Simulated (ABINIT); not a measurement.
# BaSnF6 (R-3): one start, several treatments of the self-energy

Aim: compare treatments of exchange, screening and correlation for the gap of BaSnF6 (R-3).

Method: PBEsol and many-body steps on it, plane waves, in ABINIT 10.8.3.

### Step 1. The starting structure

It takes space group R-3 (No. 148, trigonal). Conventional cell: a = 7.403 Å, b = 7.403 Å, c = 7.406 Å, α = 90.00°, β = 90.00°, γ = 120.00°. Nearest to Ba lie 12 F at 2.80 to 2.93 Å. Nearest to Sn lie 6 F at 1.98 Å. Nearest to F lie 1 Sn at 1.98 Å and 2 Ba at 2.80 to 2.93 Å. Farther neighbours and most contacts between anions are not listed.

The cell and positions are those that the Materials Project relaxed with its own functionals (PBE, PBE+U or r2SCAN), kept fixed. Spin-orbit coupling is left out unless a step names it.

### Step 2. Empty states on the mesh, 2×2×2 mesh, 133 bands

This step: ABINIT 10.8.3; DFT, PBEsol, plane waves, norm-conserving pseudopotentials.

The sums over transitions need many empty states on a uniform mesh; this step solves for them.

File run.abi:

```
acell 3*1.0 Angstrom
rprim 
  3.701286472037 2.136938740979 2.468737320700
  -3.701286472037 2.136938740979 2.468737320700
  0.000000000000 -4.273877481957 2.468737320700
ntypat 3
znucl 56 50 9
natom 8
typat 1 2 3 3 3 3 3 3
xred 
  0.000000000000 0.000000000000 0.000000000000
  0.500000000000 0.500000000000 0.500000000000
  0.270237980000 0.163880790000 0.569378450000
  0.569378450000 0.270237980000 0.163880790000
  0.836119210000 0.430621550000 0.729762020000
  0.430621550000 0.729762020000 0.836119210000
  0.729762020000 0.836119210000 0.430621550000
  0.163880790000 0.569378450000 0.270237980000
pp_dirpath "pseudos"
pseudos "Ba.upf, Sn.upf, F.upf"
ecut 36
ngkpt 2 2 2
nshiftk 1
shiftk 0 0 0
kptopt 1
chksymbreak 0
iscf -2
irdden 1
istwfk *1
nband 133
nbdbuf 12
tolwfr 1e-09
nstep 60
prtvol 0
indata_prefix "in"
outdata_prefix "out"
tmpdata_prefix "tmp"
```

On the command line:

```bash
$ OMP_NUM_THREADS=1 mpirun -n 4 abinit run.abi > log
```

Numbers of over 12 decimals in the logs are rounded to 6 here.

Log:

```text
.Version 10.8.3 of ABINIT. v10.8.2 released Aug 2026.

 Symmetries : space group R-3 (#148); Bravais hR (rhombohedral)
[... echo of the input left out ...]
== DATASET  1 ==================================================================
-   mpi_nproc: 4, omp_nthreads: 1 (-1 if OMP is not activated)

--- !DatasetInfo
iteration_state: {dtset: 1, }
dimensions: {natom: 8, nkpt: 4, mband: 133, nsppol: 1, nspinor: 1, nspden: 1, mpw: 8173, }
cutoff_energies: {ecut:  36.0, pawecutdg:  -1.0, }
[...]
1.64741    1.64741    1.67277    1.67327    1.67327    1.72234    1.72234    1.76097
   1.76841    1.76841    1.79895    1.79895    1.82032    1.82032    1.83245    1.84207
   1.84207    1.86567    1.90520    1.91604    1.91640
 prteigrs : prtvol=0 or 1, do not print more k-points.

== END DATASET(S) ==============================================================
================================================================================

 -outvars: echo values of variables after computation  --------
            nband         133
             nkpt           4
          spgroup         148
 [... the other variables as echoed above ...]

 Calculation completed.
```

Run time: 41 s. Hardware: 4 MPI ranks of Arm Neoverse V1, shared host; peak memory 0.41 GiB.

This step gave:

```
gap                                                           : 5.296 eV
k of the valence top                                          : 0.5, 0, 0
k of the conduction bottom                                    : 0, 0, 0
least direct gap                                              : 5.308 eV
k points computed                                             : 4
lowest point of the top converged band, above the valence top : 45.30 eV
```

On this mesh the gap is 5.296 eV.

The density comes from a self-consistent run that is not shown.

### Step 3. Screening, 2×2×2 mesh, 121 bands, screening to 122.5 eV

The RPA dielectric matrix is built and inverted for each q.

This step: RPA screening on PBEsol, plane waves, norm-conserving pseudopotentials.

Changes to run.abi since step 2:

```diff
@@ -26,10 +26,11 @@
 chksymbreak 0
-iscf -2
-irdden 1
 istwfk *1
-nband 133
-nbdbuf 12
-tolwfr 1e-09
-nstep 60
-prtvol 0
+occopt 1
+irdwfk 1
+optdriver 3
+nband 121
+ecuteps 4.5
+inclvkb 2
+awtr 1
+symchi 1
 indata_prefix "in"
```

Log:

```text
.Version 10.8.3 of ABINIT. v10.8.2 released Aug 2026.

 Symmetries : space group R-3 (#148); Bravais hR (rhombohedral)
[... echo of the input left out ...]
== DATASET  1 ==================================================================
-   mpi_nproc: 4, omp_nthreads: 1 (-1 if OMP is not activated)

--- !DatasetInfo
iteration_state: {dtset: 1, }
dimensions: {natom: 8, nkpt: 4, mband: 121, nsppol: 1, nspinor: 1, nspden: 1, mpw: 8173, }
cutoff_energies: {ecut:  36.0, pawecutdg:  -1.0, }
electrons: {nelect:   6.60000000E+01, charge:   0.00000000E+00, occopt:   1.00000000E+00, tsmear:   1.00000000E-02, }

 SCREENING: Calculation of the susceptibility and dielectric matrices

 Based on a program developped by R.W. Godby, V. Olevano, G. Onida, and L. Reining.
 Incorporated in ABINIT by V. Olevano, G.-M. Rignanese, and M. Torrent.
.Using double precision arithmetic ; gwpc =  8

[... cell and pseudopotentials left out ...]
--------------------------------------------------------------------------------

 ==== K-mesh for the wavefunctions ====
 Number of points in the irreducible wedge :     4
[... list of points left out ...]
 Together with  6 symmetry operations and time-reversal symmetry
 yields     8 points in the full Brillouin Zone.

 ==== Q-mesh for the screening function ====
 Number of points in the irreducible wedge :     4
[... list of points left out ...]
 Together with  6 symmetry operations and time-reversal symmetry
 yields     8 points in the full Brillouin Zone.

 setmesh: FFT mesh size selected  =    36x   36x   36
          total number of points  =        46656

 vcoul_init : cutoff-mode = AUXILIARY_FUNCTION
 q-points for optical limit:   1
     1)      0.000010    0.000020    0.000030

- screening: taking advantage of time-reversal symmetry
- Maximum band index for partially occupied states nbvw = 33
- Remaining bands to be divided among processors   nbcw = 88
- Number of bands treated by each node ~22

 Number of electrons calculated from density =   66.0000; Expected =   66.0000
 average of density, n =  0.083479
 r_s =    1.4194
 omega_plasma =   27.8704 [eV]

 calculating chi0 at frequencies [eV] :
  1    0.000000E+00    0.000000E+00
  2    0.000000E+00    2.787044E+01

--------------------------------------------------------------------------------
  q-point number  1        q = ( 0.000000, 0.000000, 0.000000) [r.l.u.]
--------------------------------------------------------------------------------
[... chi0 elements left out ...]
 For q-point:  0.000010 0.000020 0.000030
  dielectric constant =   2.4288
  dielectric constant without local fields =   2.6511

  Average fulfillment of the sum rule on Im[epsilon] for q-point    1 :     43.85  [%]
[... wings left out ...]
  q-point number  2        q = ( 0.500000, 0.000000, 0.000000) [r.l.u.]
--------------------------------------------------------------------------------
[... chi0 elements left out ...]
  Average fulfillment of the sum rule on Im[epsilon] for q-point    2 :     51.05  [%]

 [... 2 further q-points ...]
```

Run time: 42 s. Hardware: 4 MPI ranks; peak memory 1.3 GiB.

This step gave:

| Property | Result |
| --- | --- |
| ε∞ with local fields, on this mesh, along the program's q direction | 2.429 |
| the same without local fields | 2.651 |
| plasma frequency | 27.87 eV |
| plane waves in the screening matrix | 359 |

Local fields lower ε∞ by 8 %. On a Γ-centred mesh this coarse the value itself is usually too large, while a short band sum pulls it down.

### Step 4. G0W0, Godby-Needs plasmon pole

The self-energy is evaluated for the states that the input lists, and the levels follow from it, in one-shot runs by the linearised quasiparticle equation.

This step: G0W0 on PBEsol, plane waves, norm-conserving pseudopotentials.

Changes to run.abi since step 3:

```diff
@@ -29,8 +29,17 @@
 irdwfk 1
-optdriver 3
+optdriver 4
 nband 121
+gwcalctyp 0
+ecutsigx 36
+symsigma 1
+nkptgw 2
+kptgw 
+  0.5000000000 0.0000000000 0.0000000000
+  0.0000000000 0.0000000000 0.0000000000
+bdgw 
+  32 35
+  31 36
 ecuteps 4.5
-inclvkb 2
-awtr 1
-symchi 1
+irdscr 1
+ppmodel 1
 indata_prefix "in"
```

Log:

```text
.Version 10.8.3 of ABINIT. v10.8.2 released Aug 2026.

 Symmetries : space group R-3 (#148); Bravais hR (rhombohedral)
[... echo of the input left out ...]
== DATASET  1 ==================================================================
-   mpi_nproc: 4, omp_nthreads: 1 (-1 if OMP is not activated)

--- !DatasetInfo
iteration_state: {dtset: 1, }
dimensions: {natom: 8, nkpt: 4, mband: 121, nsppol: 1, nspinor: 1, nspden: 1, mpw: 8173, }
cutoff_energies: {ecut:  36.0, pawecutdg:  -1.0, }
electrons: {nelect:   6.60000000E+01, charge:   0.00000000E+00, occopt:   1.00000000E+00, tsmear:   1.00000000E-02, }

 SIGMA: Calculation of the GW corrections

 Based on a program developped by R.W. Godby, V. Olevano, G. Onida, and L. Reining.
 Incorporated in ABINIT by V. Olevano, G.-M. Rignanese, and M. Torrent.
.Using double precision arithmetic ; gwpc =  8

[... cell and pseudopotentials left out ...]
--------------------------------------------------------------------------------

 ==== K-mesh for the wavefunctions ====
 Number of points in the irreducible wedge :     4
[... list of points left out ...]
 Together with  6 symmetry operations and time-reversal symmetry
 yields     8 points in the full Brillouin Zone.

 ==== Q-mesh for screening function ====
 Number of points in the irreducible wedge :     4
[... list of points left out ...]
 Together with  6 symmetry operations and time-reversal symmetry
 yields     8 points in the full Brillouin Zone.

 vcoul_init : cutoff-mode = AUXILIARY_FUNCTION
 q-points for optical limit:   1
     1)      0.000010    0.000020    0.000030
 setmesh: FFT mesh size selected  =    50x   50x   50
          total number of points  =       125000

 Number of electrons calculated from density =   66.0000; Expected =   66.0000
 average of density, n =  0.083479
 r_s =    1.4194
 omega_plasma =   27.8704 [eV]

 === KS Band Gaps ===
  >>>> For spin  1
   Minimum direct gap =   5.3077 [eV], located at k-point      :   0.0000  0.0000  0.0000
   Fundamental gap    =   5.2959 [eV], Top of valence bands at :   0.5000  0.0000  0.0000
                                       Bottom of conduction at :   0.0000  0.0000  0.0000
 SIGMA fundamental parameters:
 PLASMON POLE MODEL  1
 number of plane-waves for SigmaX                 8173
 number of plane-waves for SigmaC and W            359
 number of plane-waves for wavefunctions          8173
 number of bands                                   121
 number of independent spin polarizations            1
 number of spinorial components                      1
 number of k-points in IBZ                           4
 number of q-points in IBZ                           4
 number of symmetry operations                       6
 number of k-points in BZ                            8
 number of q-points in BZ                            8
 number of frequencies for dSigma/dE                 9
 frequency step for dSigma/dE [eV]                0.25
 number of omega for Sigma on real axis              0
 max omega for Sigma on real axis  [eV]           0.00
 zcut for avoiding poles [eV]                     0.10

 EPSILON^-1 parameters (SCR file):
 dimension of the eps^-1 matrix on file            359
 dimension of the eps^-1 matrix used               359
 number of plane-waves for wavefunctions          8173
 number of bands                                   121
 number of q-points in IBZ                           4
 number of frequencies                               2
 number of real frequencies                          1
 number of imag frequencies                          1

 matrix elements of self-energy operator (all in [eV])

 Perturbative Calculation

--- !SelfEnergy_ee
iteration_state: {dtset: 1, }
kpoint     : [   0.500,    0.000,    0.000, ]
spin       : 1
KS_gap     :    6.419
QP_gap     :   10.379
Delta_QP_KS:    3.960
data: !SigmaeeData |
     Band     E0 <VxcDFT>   SigX SigC(E0)      Z dSigC/dE  Sig(E)    E-E0       E
       32   0.187 -22.587 -30.231   5.630   0.802  -0.247 -24.202  -1.616  -1.429
       33   0.323 -22.681 -30.379   5.670   0.803  -0.246 -24.308  -1.627  -1.304
       34   6.742 -18.621 -13.830  -2.049   0.851  -0.175 -16.288   2.333   9.075
       35   9.169 -11.620  -6.766  -2.802   0.878  -0.139  -9.818   1.802  10.970

--- !SelfEnergy_ee
iteration_state: {dtset: 1, }
kpoint     : [   0.000,    0.000,    0.000, ]
spin       : 1
KS_gap     :    5.308
QP_gap     :    8.912
Delta_QP_KS:    3.604
data: !SigmaeeData |
     Band     E0 <VxcDFT>   SigX SigC(E0)      Z dSigC/dE  Sig(E)    E-E0       E
       31   0.242 -22.696 -30.261   5.589   0.803  -0.246 -24.282  -1.587  -1.345
       32   0.242 -22.696 -30.261   5.589   0.803  -0.246 -24.282  -1.587  -1.345
       33   0.312 -22.543 -30.322   5.702   0.802  -0.247 -24.209  -1.666  -1.354
       34   5.619 -15.649 -11.132  -2.273   0.864  -0.157 -13.711   1.939   7.558
       35  10.112 -12.037  -6.792  -2.870   0.875  -0.143  -9.960   2.077  12.189
       36  10.112 -12.037  -6.792  -2.870   0.875  -0.143  -9.960   2.077  12.189

== END DATASET(S) ==============================================================
================================================================================

 -outvars: echo values of variables after computation  --------
           etotal      0.0000000000E+00
            nband         121
             nkpt           4
          spgroup         148
 [... the other variables as echoed above ...]

 Calculation completed.
```

The job ended after 16 s (4 MPI ranks; peak memory 0.91 GiB; 63 s of CPU time).

This step gave:

```
G0W0 gap on the points computed              : 8.862 eV
starting gap on the mesh                     : 5.296 eV
k of the valence top                         : 0.5, 0, 0
k of the conduction bottom                   : 0, 0, 0
Z at the valence top                         : 0.803
Z at the conduction bottom                   : 0.864
least direct G0W0 gap on the computed points : 8.903 eV
```

The gap on the mesh goes from 5.30 eV to 8.86 eV, a correction of +3.57 eV.

### Step 5. G0W0, Hybertsen-Louie plasmon pole

Changes to run.abi since step 4:

```diff
@@ -43,3 +43,3 @@
 irdscr 1
-ppmodel 1
+ppmodel 2
 indata_prefix "in"
```

Log:

```text
.Version 10.8.3 of ABINIT. v10.8.2 released Aug 2026.

 Symmetries : space group R-3 (#148); Bravais hR (rhombohedral)
[... echo of the input left out ...]
== DATASET  1 ==================================================================
-   mpi_nproc: 4, omp_nthreads: 1 (-1 if OMP is not activated)

--- !DatasetInfo
iteration_state: {dtset: 1, }
dimensions: {natom: 8, nkpt: 4, mband: 121, nsppol: 1, nspinor: 1, nspden: 1, mpw: 8173, }
cutoff_energies: {ecut:  36.0, pawecutdg:  -1.0, }
electrons: {nelect:   6.60000000E+01, charge:   0.00000000E+00, occopt:   1.00000000E+00, tsmear:   1.00000000E-02, }

 SIGMA: Calculation of the GW corrections

 Based on a program developped by R.W. Godby, V. Olevano, G. Onida, and L. Reining.
 Incorporated in ABINIT by V. Olevano, G.-M. Rignanese, and M. Torrent.
.Using double precision arithmetic ; gwpc =  8

[... cell and pseudopotentials left out ...]
--------------------------------------------------------------------------------

 ==== K-mesh for the wavefunctions ====
 Number of points in the irreducible wedge :     4
[... list of points left out ...]
 Together with  6 symmetry operations and time-reversal symmetry
 yields     8 points in the full Brillouin Zone.

 ==== Q-mesh for screening function ====
 Number of points in the irreducible wedge :     4
[... list of points left out ...]
 Together with  6 symmetry operations and time-reversal symmetry
 yields     8 points in the full Brillouin Zone.

 vcoul_init : cutoff-mode = AUXILIARY_FUNCTION
 q-points for optical limit:   1
     1)      0.000010    0.000020    0.000030
 setmesh: FFT mesh size selected  =    50x   50x   50
          total number of points  =       125000

 Number of electrons calculated from density =   66.0000; Expected =   66.0000
[...]
number of omega for Sigma on real axis              0
 max omega for Sigma on real axis  [eV]           0.00
 zcut for avoiding poles [eV]                     0.10

 EPSILON^-1 parameters (SCR file):
 dimension of the eps^-1 matrix on file            359
 dimension of the eps^-1 matrix used               359
 number of plane-waves for wavefunctions          8173
 number of bands                                   121
 number of q-points in IBZ                           4
 number of frequencies                               2
 number of real frequencies                          1
 number of imag frequencies                          1

 matrix elements of self-energy operator (all in [eV])

 Perturbative Calculation

--- !SelfEnergy_ee
iteration_state: {dtset: 1, }
kpoint     : [   0.500,    0.000,    0.000, ]
spin       : 1
KS_gap     :    6.419
QP_gap     :   11.148
Delta_QP_KS:    4.729
data: !SigmaeeData |
     Band     E0 <VxcDFT>   SigX SigC(E0)      Z dSigC/dE  Sig(E)    E-E0       E
       32   0.187 -22.587 -30.231   4.880   0.879  -0.138 -25.017  -2.430  -2.243
       33   0.323 -22.681 -30.379   4.917   0.880  -0.137 -25.128  -2.446  -2.123
       34   6.742 -18.621 -13.830  -2.254   0.900  -0.111 -16.338   2.283   9.026
[...]
--- !SelfEnergy_ee
iteration_state: {dtset: 1, }
kpoint     : [   0.000,    0.000,    0.000, ]
spin       : 1
KS_gap     :    5.308
QP_gap     :    9.614
Delta_QP_KS:    4.306
data: !SigmaeeData |
     Band     E0 <VxcDFT>   SigX SigC(E0)      Z dSigC/dE  Sig(E)    E-E0       E
[...]
35  10.112 -12.037  -6.792  -3.005   0.910  -0.098  -9.998   2.040  12.152
       36  10.112 -12.037  -6.792  -3.005   0.910  -0.098  -9.998   2.040  12.152

== END DATASET(S) ==============================================================
================================================================================

 -outvars: echo values of variables after computation  --------
           etotal      0.0000000000E+00
            nband         121
             nkpt           4
          spgroup         148
 [... the other variables as echoed above ...]

 Calculation completed.
```

Elapsed: 16 s, on 4 MPI ranks; peak memory 0.88 GiB; 62 s of CPU time.

Numbers from this step:

```yaml
g0w0_gap_on_the_points_computed: 9.549 eV
starting_gap_on_the_mesh: 5.296 eV
k_of_the_valence_top: 0.5, 0, 0
k_of_the_conduction_bottom: 0, 0, 0
z_at_the_valence_top: 0.88
z_at_the_conduction_bottom: 0.906
least_direct_g0w0_gap_on_the_computed_points: 9.57 eV
```

Against G0W0 in ABINIT (2×2×2 mesh, 121 bands, screening to 122.5 eV, Godby-Needs plasmon pole), the gap moves by +0.687 eV.

### Step 6. G0W0, von der Linden-Horsch plasmon pole

Changes to run.abi since step 5:

```diff
@@ -43,3 +43,3 @@
 irdscr 1
-ppmodel 2
+ppmodel 3
 indata_prefix "in"
```

Log:

```text
.Version 10.8.3 of ABINIT. v10.8.2 released Aug 2026.

 Symmetries : space group R-3 (#148); Bravais hR (rhombohedral)
[... echo of the input left out ...]
== DATASET  1 ==================================================================
-   mpi_nproc: 4, omp_nthreads: 1 (-1 if OMP is not activated)

--- !DatasetInfo
iteration_state: {dtset: 1, }
dimensions: {natom: 8, nkpt: 4, mband: 121, nsppol: 1, nspinor: 1, nspden: 1, mpw: 8173, }
cutoff_energies: {ecut:  36.0, pawecutdg:  -1.0, }
[...]
Band     E0 <VxcDFT>   SigX SigC(E0)      Z dSigC/dE  Sig(E)    E-E0       E
[...]
35  10.112 -12.037  -6.792  -2.963   0.924  -0.083  -9.930   2.107  12.220
       36  10.112 -12.037  -6.792  -2.963   0.924  -0.083  -9.930   2.107  12.220

== END DATASET(S) ==============================================================
================================================================================

 -outvars: echo values of variables after computation  --------
           etotal      0.0000000000E+00
            nband         121
             nkpt           4
          spgroup         148
 [... the other variables as echoed above ...]

 Calculation completed.
```

Run time: 9.2 s. Hardware: 4 MPI ranks; peak memory 0.86 GiB; 36 s of CPU time.

Numbers from this step:

```
G0W0 gap on the points computed              : 9.122 eV
starting gap on the mesh                     : 5.296 eV
k of the valence top                         : 0.5, 0, 0
k of the conduction bottom                   : 0, 0, 0
least direct G0W0 gap on the computed points : 9.162 eV
```

Against G0W0 in ABINIT (2×2×2 mesh, 121 bands, screening to 122.5 eV, Godby-Needs plasmon pole), the gap moves by +0.260 eV.

(Part 1 of 2 ends here.)

[Paths, hosts, dates, memory and timing lines, banners, echoed tables and standing remarks are left out of the program output.]

[Logs are printed without paths, hosts, clocks, repeated set-up lines and the standing remarks that a program may print on its own settings, such as how far it seeks lower states.]

[Runs of the session that timed out or met a known fault of the program may be left out.]

[Hosts, paths, dates, database ids (printed as entryN), source tags and the programs' standing remarks are cut or masked in the printed files.]

[G0W0 gaps are taken among the corrected bands and points alone; a level outside them can change the order at an edge.]

[Where the unnamed code stands beside ABINIT at settings called matched, ABINIT's density can come from a denser mesh and the files from another edition; pairs whose starting gaps differed by over 0.03 eV were left out, so agreement reads better than it is.]
